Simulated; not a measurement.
# Meshes and cutoff for the phonons of Be2B (Fm-3m), part 2 of 2

How do the frequencies of Be2B (Fm-3m) move with q mesh, k mesh and cutoff?

DFT PBEsol, scalar-relativistic, plane waves, PAW; PAW set soft_1.

So far, highest frequency on the path or at a solved wavevector (cm⁻¹): step 3 (phonons on a q mesh) 721; step 5 (k-mesh 18×18×18, q mesh 3×3×3) 713; step 8 (k-mesh 12×12×12, q mesh 2×2×2) 710; step 9 (q mesh 2×2×2) 704; step 10 (k-mesh 24×24×24, q mesh 2×2×2) 706. The relaxed cell has a = 4.553 Å (conventional setting).

**11. Comparing the runs (continued)**

The runs together, line C_V. C_V against temperature; values in J/mol-atom/K:

```
temperature (K)  12×12×12  16×16×16 = 24×24×24
              0         0                    0
             50     0.203                  0.2
            100      1.86                 1.85
            150      5.36                 5.35
            200      9.24                 9.24
            250      12.6                 12.6
            300      15.2                 15.2
            350      17.1                 17.1
            400      18.6                 18.6
            450      19.7                 19.7
            500      20.6                 20.6
            550      21.2                 21.2
            600      21.8                 21.8
            650      22.2                 22.2
            700      22.6                 22.6
            750      22.8                 22.8
            800      23.1                 23.1
            850      23.3                 23.3
            900      23.5                 23.5
            950      23.6                 23.6
           1000      23.7                 23.7
```

**12. Another cutoff, cutoff 170 eV, q mesh 2×2×2**

The cutoff is set to 170 eV on a small fixed q mesh.

Contents of input.yaml:

```yaml
crystal:
  lattice:
    - [0.0, 2.2763530371, 2.2763530371]
    - [2.2763530371, 0.0, 2.2763530371]
    - [2.2763530371, 2.2763530371, 0.0]
  atoms:
    - { symbol: Be, position: [0.25, 0.25, 0.25] }
    - { symbol: Be, position: [0.75, 0.75, 0.75] }
    - { symbol: B, position: [0.0, 0.0, 0.0] }
kpoints:
  mp_grid: { grid: [16, 16, 16] }
hamiltonian:
  xc: pbesol
  pseudopotentials: { kind: paw, paw: { folder: soft_1 }, xc_functional: pbe }
scf:
  occupations: { method: methfessel_paxton, width: 0.2 }
output:
  eigenvalues: true
phonons:
  method: dfpt
  qmesh: [2, 2, 2]
  temperatures: { t_max: 1000, t_step: 50 }
  qpath:
    path:
      - [[0.0, 0.0, 0.0], [0.5, 0.0, 0.5], [0.625, 0.25, 0.625]]
      - [[0.375, 0.375, 0.75], [0.0, 0.0, 0.0], [0.5, 0.5, 0.5], [0.5, 0.25, 0.75], [0.5, 0.0, 0.5]]
    npoints: 10
basis:
  ecutwfc: 170
```

On the command line:

```
$ dft run input.yaml --threads 4 --pin off --max-ram 10240MiB --backend cpu --events-out ev --progress --plain --runs-dir out
```

Elapsed: 6.3 s, on 4 threads of AMD EPYC 7R13 (Zen 3), shared host; peak memory 0.61 GiB.

The run finished; it serves as a test, and its numbers are not taken as the result.

**13. Another cutoff, cutoff 230 eV, q mesh 2×2×2**

The cutoff is set to 230 eV on a small fixed q mesh.

Edit input.yaml of step 12 so:

```diff
@@ -28,2 +28,2 @@
 basis:
-  ecutwfc: 170
+  ecutwfc: 230
```

Wall time 8.1 s (4 threads); peak memory 0.64 GiB; 28 s of CPU time.

The run finished; it serves as a test, and its numbers are not taken as the result.

**14. Another cutoff, cutoff 290 eV, q mesh 2×2×2**

The cutoff is set to 290 eV on a small fixed q mesh.

Edit input.yaml of step 13 so:

```diff
@@ -28,2 +28,2 @@
 basis:
-  ecutwfc: 230
+  ecutwfc: 290
```

It took 8.9 s on 4 threads; peak memory 0.71 GiB.

The run finished; it serves as a test, and its numbers are not taken as the result.

**15. Another cutoff, cutoff 360 eV, q mesh 2×2×2**

The cutoff is set to 360 eV on a small fixed q mesh.

Edit input.yaml of step 14 so:

```diff
@@ -28,2 +28,2 @@
 basis:
-  ecutwfc: 290
+  ecutwfc: 360
```

Elapsed: 12 s, on 4 threads; peak memory 0.78 GiB.

The highest optical mode at the zone centre (no LO-TO term) is 704.4 cm⁻¹, +0.3 cm⁻¹ against the base run.

**16. Another cutoff, cutoff 550 eV, q mesh 2×2×2**

The cutoff is set to 550 eV on a small fixed q mesh.

Edit input.yaml of step 15 so:

```diff
@@ -28,2 +28,2 @@
 basis:
-  ecutwfc: 360
+  ecutwfc: 550
```

It took 20 s on 4 threads; peak memory 1 GiB.

The highest optical mode at the zone centre (no LO-TO term) is 704.1 cm⁻¹, -0.0 cm⁻¹ against the base run.

**17. What came out**

```yaml
mean_frequency_q_mesh_2x2x2: 522 cm⁻¹
mean_frequency_q_mesh_3x3x3: 524 cm⁻¹
highest_optical_mode_at_the_zone_centre_no_lo_to_term_k_mesh_6x6x6: 699 cm⁻¹
highest_optical_mode_at_the_zone_centre_no_lo_to_term_k_mesh_8x8x8: 706 cm⁻¹
highest_optical_mode_at_the_zone_centre_no_lo_to_term_k_mesh_12x12x12: 710 cm⁻¹
highest_optical_mode_at_the_zone_centre_no_lo_to_term_k_mesh_16x16x16: 704 cm⁻¹
highest_optical_mode_at_the_zone_centre_no_lo_to_term_k_mesh_24x24x24: 703 cm⁻¹
highest_optical_mode_at_the_zone_centre_no_lo_to_term_cutoff_170_ev: 776 cm⁻¹
highest_optical_mode_at_the_zone_centre_no_lo_to_term_cutoff_230_ev: 711 cm⁻¹
highest_optical_mode_at_the_zone_centre_no_lo_to_term_cutoff_290_ev: 697 cm⁻¹
highest_optical_mode_at_the_zone_centre_no_lo_to_term_cutoff_360_ev: 704 cm⁻¹
highest_optical_mode_at_the_zone_centre_no_lo_to_term_cutoff_550_ev: 704 cm⁻¹
```

Over the whole q mesh series, coarse runs included, the mean frequency runs from 521.0 to 524.2 cm⁻¹; from 2×2×2 on it stays within 3.2 cm⁻¹ of the finest run (4×4×4), against a tolerance of 5.2. The k mesh changes along this series too, so part of the change is its. Over the whole k mesh series, coarse runs included, the lowest mode on the q mesh (acoustic modes at Γ apart) runs from 329.1 to 332.6 cm⁻¹; the two finest runs still differ by up to 11.0 cm⁻¹ in a solved mode, so convergence is not shown. Over the whole cutoff series, coarse runs included, the lowest mode on the q mesh (acoustic modes at Γ apart) runs from 313.6 to 335.0 cm⁻¹; from 290 eV on all solved modes stay within 7.0 cm⁻¹ of the finest run (550 eV), against a tolerance of 7.0. All runs share the cell relaxed at the base settings, which is not exactly at rest under another k mesh or cutoff. With no gap, or one that is small against the smearing, the frequencies hang on the k mesh and the smearing, most of all near Kohn anomalies. The phonon runs are without spin polarisation, although the cell has an odd electron count. The PAW files were made for PBE and serve the other functionals too. These are harmonic frequencies at zero temperature: anharmonic shifts, linewidths and thermal expansion are left out.

[Logs are printed without paths, hosts, clocks, repeated set-up lines and the standing remarks that a program may print on its own settings, such as how far it seeks lower states.]

[Hosts, paths, dates, database ids (printed as entryN), source tags and the programs' standing remarks are cut or masked in the printed files.]
